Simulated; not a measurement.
# The hydrogen interstitial H_i (antibonding, by C) in SiC (F-43m) at charge +1

How does the lattice of SiC (F-43m) respond to H_i (antibonding, by C) at charge +1, and which states lie at the filling edge? The model is a cell of 54 host atoms with 1 H put in.

Method: plane-wave PAW DFT, r2SCAN; relaxation and single points of a defect supercell at fixed charge in a uniform background.

## (1) The starting structure

The cell holds 55 atoms: 27 Si, 27 C and 1 H. Cell: a = 8.964 Å, b = 8.964 Å, c = 8.964 Å, α = 60.0°, β = 60.0°, γ = 60.0°. It derives from SiC (space group F-43m). Nearest the centre at fractional (0.465, 0.465, 0.271): H55 at 0.00 Å, C28 at 1.07 Å, Si33 at 1.78 Å, Si45 at 1.78 Å, Si27 at 1.78 Å, C44 at 2.21 Å, C32 at 2.21 Å, C26 at 2.21 Å. The cell carries charge +1.

Structure file:

```xyz
55
Lattice="0.0000 6.3388 6.3388 6.3388 0.0000 6.3388 6.3388 6.3388 0.0000" Properties=species:S:1:pos:R:3 pbc="T T T"
Si    0.0000    0.0000    0.0000
C     1.0565    1.0565    1.0565
Si    2.1129    2.1129    0.0000
C     3.1694    3.1694    1.0565
Si    4.2259    4.2259    0.0000
C     5.2824    5.2824    1.0565
Si    2.1129    0.0000    2.1129
C     3.1694    1.0565    3.1694
Si    4.2259    2.1129    2.1129
C     5.2824    3.1694    3.1694
Si    6.3388    4.2259    2.1129
C     7.3953    5.2824    3.1694
Si    4.2259    0.0000    4.2259
C     5.2824    1.0565    5.2824
Si    6.3388    2.1129    4.2259
C     7.3953    3.1694    5.2824
Si    8.4518    4.2259    4.2259
C     9.5083    5.2824    5.2824
Si    0.0000    2.1129    2.1129
C     1.0565    3.1694    3.1694
Si    2.1129    4.2259    2.1129
C     3.1694    5.2824    3.1694
Si    4.2259    6.3388    2.1129
C     5.2824    7.3953    3.1694
Si    2.1129    2.1129    4.2259
C     3.1694    3.1694    5.2824
Si    4.2259    4.2259    4.2259
C     5.2824    5.2824    5.2824
Si    6.3388    6.3388    4.2259
C     7.3953    7.3953    5.2824
Si    4.2259    2.1129    6.3388
C     5.2824    3.1694    7.3953
Si    6.3388    4.2259    6.3388
C     7.3953    5.2824    7.3953
Si    8.4518    6.3388    6.3388
C     9.5083    7.3953    7.3953
Si    0.0000    4.2259    4.2259
C     1.0565    5.2824    5.2824
Si    2.1129    6.3388    4.2259
C     3.1694    7.3953    5.2824
Si    4.2259    8.4518    4.2259
C     5.2824    9.5083    5.2824
Si    2.1129    4.2259    6.3388
C     3.1694    5.2824    7.3953
Si    4.2259    6.3388    6.3388
C     5.2824    7.3953    7.3953
Si    6.3388    8.4518    6.3388
C     7.3953    9.5083    7.3953
Si    4.2259    4.2259    8.4518
C     5.2824    5.2824    9.5083
Si    6.3388    6.3388    8.4518
C     7.3953    7.3953    9.5083
Si    8.4518    8.4518    8.4518
C     9.5083    9.5083    9.5083
H     4.6668    4.6668    5.8979
```

Known beforehand: the electronic dielectric constant, 7.06, and the static one, 10.43, computed on the host (DFPT, PBEsol, on the r2SCAN cell), and a cell off the functional's own equilibrium shifts the ionic part.

The relaxed host is scaled by −3.0 % along all axes; the dielectric constants are those of the unstrained host.

The cell's shortest repeat is 9.0 Å.

## (2) Relaxing the atoms, r2SCAN

Each atom starts 0.05 Å or so off its site in a random direction: a symmetric start keeps its symmetry, and would miss off-centre moves and Jahn–Teller distortions. Forces are taken on a 2×2×2 shifted mesh. The cell holds 1 electron fewer than the neutral one, with a uniform background that keeps it neutral on the whole.

File qp1.relax/input.yaml:

```yaml
crystal:
  lattice:
    - [0.0, 2.11294736, 2.11294736]
    - [2.11294736, 0.0, 2.11294736]
    - [2.11294736, 2.11294736, 0.0]
  atoms:
    - { symbol: Si, position: [0.0, 0.0, 0.0] }
    - { symbol: C, position: [0.25, 0.25, 0.25] }
  supercell: [3, 3, 3]
  defects:
    - { interstitial: { symbol: H, position: [0.465221, 0.465221, 0.271005] } }
total_charge: 1
basis:
  ecutwfc: 500
  xc_grid: 2
hamiltonian:
  xc: r2scan
  pseudopotentials: { kind: paw, paw: { folder: soft_1 } }
kpoints:
  mp_grid: { grid: [2, 2, 2], shift: [0.5, 0.5, 0.5] }
scf:
  occupations: { method: fixed }
  max_iter: 60
output:
  forces: true
  charged_corrections: { epsilon: 7.06, static_epsilon: 10.43 }
relax:
  f_tol: 0.02
  max_steps: 80
  random_displacement: { amplitude: 0.05, seed: 4137 }
checkpoint:
  write: "../qp1.relax.run"
  compress: false
  write_wavefunctions: true
  write_every: 100000
```

Launch:

```
$ dft run input.yaml --threads 4 --pin off --max-ram 7536MiB --backend cpu --events-out ev --progress --plain --runs-dir out
```

Numbers of over 12 decimals in the logs are rounded to 6 here.

Log:

```text
[... repeated set-up lines and file paths are left out, and long positions are rounded to six places ...]
Engine: dft, aarch64-unknown-linux-gnu
Pseudopotentials: kind: paw
Pseudopotential: Si, paw, valence charge 4, recommended cutoff 500 eV (meta_gga), soft_1/Si.paw
Pseudopotential: C, paw, valence charge 4, recommended cutoff 500 eV (meta_gga), soft_1/C.paw
Pseudopotential: H, paw, valence charge 1, recommended cutoff 500 eV (meta_gga), soft_1/H.paw
Functional definition: r2SCAN
  parameter k0 = 0.174
  parameter k1 = 0.065
  parameter a1 = 4.9479
  exchange = r2scan_x(k0 = k0, k1 = k1, a1 = a1)
  correlation = r2scan_c
Crystal: 55 atoms, lattice volume = 509.401 Å³
Basis set: ecut = 500 eV, 12939 PW (Γ), exchange–correlation on 144×144×144 points (8 copies of the dense FFT grid, shifted against one another)
Bands: 163, of which v1, the nominal top of the filled ones, is band 108 counted from 1 (107 counted from 0)
Symmetry: 1 space group operations
k-points: 4 of 8 (time reversal used)
Non-local potential: Si, projectors of the file, l = 0: 2, l = 1: 2, l = 2: 1
Non-local potential: C, projectors of the file, l = 0: 2, l = 1: 2, l = 2: 1
Non-local potential: H, projectors of the file, l = 0: 2, l = 1: 1
PAW form: soft (Blöchl's): semilocal exchange-correlation on the pseudo side does not see the compensation charge
PAW frozen core: Si, regenerated for the run's functional (the file was generated under x = pbe(κ = 0.804, μ = 0.219515), c = pbe(β = 0.066725))
PAW frozen core: C, regenerated for the run's functional (the file was generated under x = pbe(κ = 0.804, μ = 0.219515), c = pbe(β = 0.066725))
PAW one-centre angular grid: Si, 302 points (default); XC on 160 Gauss nodes
PAW one-centre angular grid: C, 302 points (default); XC on 219 of its mesh's 2255 points in the sphere
PAW one-centre angular grid: H, 302 points (default); XC on 160 Gauss nodes
Initial density: superposition of atomic densities (chi_scale 0.1, normalization cell, long waves kept (reshape's long-wave potential 0.01 eV rms))
Initial wavefunctions: pseudopotential atomic-orbital guess
Functional: x = r2scan, c = r2scan; τ floored in thin density (d = 2e-4 eV/Å³)
SCF iter   1: F=—  HF=-24122.407414 eV  |F-HF|=—  |Δ(HF+E_count)|=         —  Δρ=1.55e-1  dr2=1.45e2  dr2_τ=1.75e1  ethr=3.10e-3  ⟨swp⟩=5.0  Hψ=2290  notcnv=0  defer=203
preconditioner: auto → Resta (q_TF=auto, 2.365 Å⁻¹)  ε∞=3.8  [insulator: Δε(μ)=3.802 eV  Ē_g=14.570 eV  n_scr=112 (ndim 8)  ℏωp=24.2 eV  f_vac=0.000  ε∞_Penn≈3.8]
SCF iter   2: F=—  HF=-24084.785265 eV  |F-HF|=—  |Δ(HF+E_count)|=    3.76e1  Δρ=5.68e-2  dr2=1.59e1  dr2_τ=1.60e0  ethr=3.10e-3  ⟨swp⟩=3.0  Hψ=1484  notcnv=0  defer=206
SCF iter   3: F=—  HF=-24084.962353 eV  |F-HF|=—  |Δ(HF+E_count)|=   1.77e-1  Δρ=1.97e-2  dr2=1.28e0  dr2_τ=4.99e-2  ethr=3.10e-3  ⟨swp⟩=2.8  Hψ=907  notcnv=0  defer=208
SCF iter   4: F=—  HF=-24085.234376 eV  |F-HF|=—  |Δ(HF+E_count)|=   2.72e-1  Δρ=2.05e-3  dr2=1.47e-2  dr2_τ=2.01e-3  ethr=5.91e-4  ⟨swp⟩=3.0  Hψ=1093  notcnv=0  defer=202
SCF iter   5: F=—  HF=-24085.233848 eV  |F-HF|=—  |Δ(HF+E_count)|=   5.29e-4  Δρ=3.65e-4  dr2=6.96e-4  dr2_τ=6.94e-5  ethr=6.81e-6  ⟨swp⟩=2.0  Hψ=894  notcnv=0  defer=212
SCF iter   6: F=—  HF=-24085.234188 eV  |F-HF|=—  |Δ(HF+E_count)|=   3.40e-4  Δρ=1.03e-4  dr2=5.46e-5  dr2_τ=7.22e-6  ethr=3.22e-7  ⟨swp⟩=2.0  Hψ=958  notcnv=0  defer=212
SCF iter   7: F=-24085.234185 eV  HF=-24085.234186 eV  |F-HF|=2.55e-7  |Δ(HF+E_count)|=   1.95e-6  Δρ=2.65e-5  dr2=2.78e-6  dr2_τ=2.84e-7  ethr=4.63e-9  ⟨swp⟩=5.0  Hψ=2235  notcnv=0
SCF 1 converged in 7 iterations: F = -24085.234185 eV  dr2 = 2.78e-6
  greatest PAW one-centre occupation: 0.684 electrons in one spin orbital (limit 2), on the C atom at site 27 (counted from 0), in its partial waves of l = 0
relax step   1: F+E_penalty+E_count = -24085.23418530 eV  Δ(F+E_penalty+E_count) = +0.000e0 eV  max|allowed force component| = 3.372e0 eV/Å  Δτ_max = 0.0000 Å  (7 SCF iters, dr2 threshold 1.00e-5 eV, accepted)
[... the SCF cycles and remarks between the steps are left out from here to the last step ...]
relax step   2: F+E_penalty+E_count = -24087.19487053 eV  Δ(F+E_penalty+E_count) = -1.961e0 eV  max|allowed force component| = 1.401e0 eV/Å  Δτ_max = 0.0632 Å  (5 SCF iters, dr2 threshold 1.00e-4 eV, accepted)
relax step   3: F+E_penalty+E_count = -24087.86410707 eV  Δ(F+E_penalty+E_count) = -6.692e-1 eV  max|allowed force component| = 1.198e-1 eV/Å  Δτ_max = 0.0446 Å  (5 SCF iters, dr2 threshold 1.00e-4 eV, accepted)
relax step   4: F+E_penalty+E_count = -24087.86612134 eV  Δ(F+E_penalty+E_count) = -2.014e-3 eV  max|allowed force component| = 2.223e-2 eV/Å  Δτ_max = 0.0275 Å  (4 SCF iters, dr2 threshold 8.97e-7 eV, accepted)
relax step   5: F+E_penalty+E_count = -24087.86628587 eV  Δ(F+E_penalty+E_count) = -1.645e-4 eV  max|allowed force component| = 1.250e-2 eV/Å  Δτ_max = 0.0139 Å  (4 SCF iters, accepted)
SCF iter   1: F=—  HF=-24087.865828 eV  |F-HF|=—  |Δ(HF+E_count)|=         —  Δρ=9.26e-4  dr2=2.44e-3  dr2_τ=7.74e-4  ethr=1.10e-5  ⟨swp⟩=5.8  Hψ=1445  notcnv=0  defer=211
SCF iter   2: F=—  HF=-24087.866095 eV  |F-HF|=—  |Δ(HF+E_count)|=   2.67e-4  Δρ=5.06e-4  dr2=6.27e-4  dr2_τ=2.19e-5  ethr=1.13e-6  ⟨swp⟩=2.0  Hψ=1035  notcnv=0  defer=211
SCF iter   3: F=—  HF=-24087.866160 eV  |F-HF|=—  |Δ(HF+E_count)|=   6.49e-5  Δρ=6.25e-5  dr2=1.19e-5  dr2_τ=2.49e-6  ethr=2.90e-7  ⟨swp⟩=2.0  Hψ=878  notcnv=0  defer=211
SCF iter   4: F=—  HF=-24087.866443 eV  |F-HF|=—  |Δ(HF+E_count)|=   2.84e-4  Δρ=1.42e-5  dr2=6.29e-7  dr2_τ=6.27e-8  ethr=5.52e-9  ⟨swp⟩=2.0  Hψ=888  notcnv=0  defer=206
SCF iter   5: F=-24087.866444 eV  HF=-24087.866444 eV  |F-HF|=1.65e-8  |Δ(HF+E_count)|=   3.82e-7  Δρ=2.93e-6  dr2=2.72e-8  dr2_τ=3.53e-9  ethr=4.63e-11  ⟨swp⟩=5.2  Hψ=2247  notcnv=0
SCF 6 converged in 5 iterations: F = -24087.866444 eV  dr2 = 2.72e-8
relax step   6: F+E_penalty+E_count = -24087.86644353 eV  Δ(F+E_penalty+E_count) = -1.577e-4 eV  max|allowed force component| = 1.498e-2 eV/Å  Δτ_max = 0.0394 Å  (5 SCF iters, accepted)
NSCF: frozen V_eff on 4 k-points
the band table was solved once a step of the walk had ended and its energy, with any forces and stress, was formed, with the checks that follow a solve (3806 applications of the Hamiltonian). They found nothing against the state; [...]
iter 1 solved again at ethr=1.26e-11 eV; its pass at ethr=3.10e-3 eV (dr2=2.72e-8 eV) is discarded
SCF iter   1: F=—  HF=-24087.866444 eV  |F-HF|=—  |Δ(HF+E_count)|=         —  Δρ=2.93e-6  dr2=2.72e-8  dr2_τ=3.53e-9  ethr=1.26e-11  ⟨swp⟩=1.0  Hψ=1820  notcnv=0
SCF iter   2: F=-24087.866444 eV  HF=-24087.866444 eV  |F-HF|=8.61e-9  |Δ(HF+E_count)|=   1.32e-8  Δρ=1.69e-6  dr2=8.49e-9  dr2_τ=4.22e-10  ethr=1.26e-11  ⟨swp⟩=3.2  Hψ=1533  notcnv=0
SCF 7 converged in 2 iterations: F = -24087.866444 eV  dr2 = 8.49e-9
NSCF: frozen V_eff on 4 k-points
the band table was solved once a step of the walk had ended and its energy, with any forces and stress, was formed, with the checks that follow a solve (2464 applications of the Hamiltonian). They found nothing against the state; [...]
SCF converged after 2 iterations
Free energy (F): -24087.866444 eV
Harris-Foulkes:  -24087.866444 eV  (|F-HF|=8.61e-9)
Internal energy: -24087.866444 eV  (E = F + TS)
E sigma→0 (E₀):  -24087.866444 eV
Fermi energy:    10.491500 eV
--- Per-component energies (eV) ---
  E_band       = 889.599243
  E_kinetic    = 3755.208700
  E_local      = -2418.586620  (includes V_loc(G=0)·N_el)
  E_nonlocal   = 1214.275618
  E_hartree    = 850.223916
  E_xc         = -2786.579118
  E_vxc        = -3246.205450  (∫ρ·V_xc dr)
  E_paw        = -16749.523479  (= ΣΔE_a)
  E_vpaw       = -265.756307  (= ΣTr[D̂ρ^β])
  E_aug_tail   = 0.000301  (compensation charges beyond the density's cutoff)
  E_vtau       = 150.215128  (kinetic-family band-sum trace: ∫τ·v_τ [+ j·A + Jᵃ·Aᵃ] dr)
  E_ewald      = -7950.153173
  E_core_change = -2.732589  (= ΣΔE_core)
  E_smearing   = -0.000000  (= −TS)
  E_closure    = 0.000000  (closes the sum)
  E_deformation_potential = 19.868776  (in the stress; not in F)
  Σ components = -24087.866444   (vs F -24087.866444, Δ=0.00e0)
--- Forces (eV/Å), atoms counted from 1 ---
  atom   1  Si    -0.00069422    -0.00098682     0.00185217
  atom   2  C      0.00042416     0.00038447    -0.00063540
  [... 23 atoms left out ...]
  atom  26  C     -0.00246851    -0.00137810    -0.00124736
  atom  27  Si     0.00043246    -0.00316765    -0.00298825
  atom  28  C     -0.00978841    -0.00681902     0.01493089
  [... 2 atoms left out ...]
  atom  31  Si     0.00231240    -0.00044830     0.00314471
  atom  32  C     -0.00297938    -0.00229569    -0.00178032
  atom  33  Si    -0.00006226     0.00235179    -0.00139314
  [... 10 atoms left out ...]
  atom  44  C     -0.00507707     0.00007282    -0.00207238
  atom  45  Si     0.00414903    -0.00451261    -0.00040000
  [... 3 atoms left out ...]
  atom  49  Si     0.00122852     0.00096413     0.00113247
  [... 5 atoms left out ...]
  atom  55  H      0.01057777     0.01131361    -0.00567190
  max |Σ_I F_I| component: 9.47e-3 eV/Å
--- Charged-cell corrections in eV (Makov–Payne, q = +1.000 e, ε = 10.430) ---
  F (periodic)     = -24087.866444  (uncorrected; the corrections below are reported, never added to it)
  E_corr1          = +0.249646  (monopole, q²α_M/2εL)
  F Makov-Payne    = -24087.616798  (F + E_corr1; no measured alignment; for a localised charge, not one spread in a band: unchecked)
  no potential alignment in this run, which stands beside a crystal: run the host's input off dft write-host-input, and read the two finished runs by dft place-levels (neither reads a slab, a wire or a sheet, whose cell leaves a vacuum)
--- Band table (eV) ---
  k-point 0: bands = ["-6.4366", "-5.3905", "-4.7595", "-4.2708", [... 155 left out ...] "19.7207", "20.1196", "20.1929", "20.2019"]
  k-point 1: bands = ["-6.1928", "-5.5355", "-5.1652", "-4.7781", [... 155 left out ...] "19.8665", "19.9108", "19.9275", "20.0819"]
  [... further k-points left out ...]
--- Relaxed structure (6 steps of the walk, 6 accepted, 0 SCFs on fresh bases) ---
  F+E_penalty+E_count = -24087.86644353 eV   max|allowed force component| = 1.498e-2 eV/Å
  atoms:
    - { symbol: Si, position: [0.000797, -0.000587, 0.000118] }
    - { symbol: C, position: [0.084671, 0.083293, 0.082445] }
    [... 23 atoms left out ...]
    - { symbol: C, position: [0.416901, 0.415511, 0.084549] }
    - { symbol: Si, position: [0.326837, 0.325385, 0.334614] }
    - { symbol: C, position: [0.420887, 0.419468, 0.408160] }
    [... 2 atoms left out ...]
    - { symbol: Si, position: [0.332556, 0.667015, 0.000392] }
    - { symbol: C, position: [0.417088, 0.750024, 0.084250] }
    - { symbol: Si, position: [0.328160, 0.678921, 0.334077] }
    [... 10 atoms left out ...]
    - { symbol: C, position: [0.751395, 0.415722, 0.084252] }
    - { symbol: Si, position: [0.680335, 0.326733, 0.334083] }
    [... 3 atoms left out ...]
    - { symbol: Si, position: [0.668343, 0.666968, 0.000392] }
    [... 5 atoms left out ...]
    - { symbol: H, position: [0.466766, 0.465510, 0.257778] }
```

Elapsed: 2.4 min, on 4 threads of Arm Neoverse V1, shared host; peak memory 2.6 GiB.

The steps of the relaxation:

| step | energy less that of the first step (eV) | largest force component (eV/Å) |
| --- | --- | --- |
| 1 | 0.0000 | 3.3723 |
| 2 | -1.9607 | 1.4008 |
| 3 | -2.6299 | 0.1198 |
| 4 | -2.6319 | 0.0222 |
| 5 | -2.6321 | 0.0125 |
| 6 | -2.6323 | 0.0150 |

The atoms that moved most (Å, from the sites as typed, ahead of the random displacement, the mean shift of all atoms taken out):

| atom | dx | dy | dz | length |
| --- | --- | --- | --- | --- |
| H55 | -0.078 | -0.079 | 0.007 | 0.112 |
| Si27 | -0.039 | -0.038 | -0.096 | 0.110 |
| Si45 | -0.033 | 0.086 | 0.040 | 0.101 |
| Si33 | 0.086 | -0.033 | 0.041 | 0.101 |
| C28 | -0.033 | -0.032 | 0.040 | 0.061 |
| C30 | -0.017 | -0.017 | 0.009 | 0.025 |
| C46 | 0.013 | 0.015 | 0.010 | 0.022 |
| C34 | 0.015 | 0.013 | 0.010 | 0.022 |

The largest force component ends at 0.0150 eV/Å, within the tolerance of 0.02 eV/Å. The energy fell by 2.63 eV, counted from the randomly displaced start.

Neighbours of H55 at the end:

| atom | distance (Å) |
| --- | --- |
| C28 | 1.103 |
| Si27 | 1.863 |
| Si33 | 1.937 |
| Si45 | 1.939 |
| C26 | 2.098 |
| C32 | 2.171 |
| C44 | 2.172 |
| Si31 | 2.543 |
| Si43 | 2.544 |
| Si49 | 2.603 |

[end of part 1 of 2]

[Logs are printed without paths, hosts, clocks, repeated set-up lines and the standing remarks that a program may print on its own settings, such as how far it seeks lower states.]

[Hosts, paths, dates, database ids (printed as entryN), source tags and the programs' standing remarks are cut or masked in the printed files.]

[A defect's name tells the site on which it was built; relaxed atoms can leave that site.]

[For some hosts the program warned that the k-mesh of the response run may be too coarse for force constants and the static dielectric constant; such warnings are not shown here.]
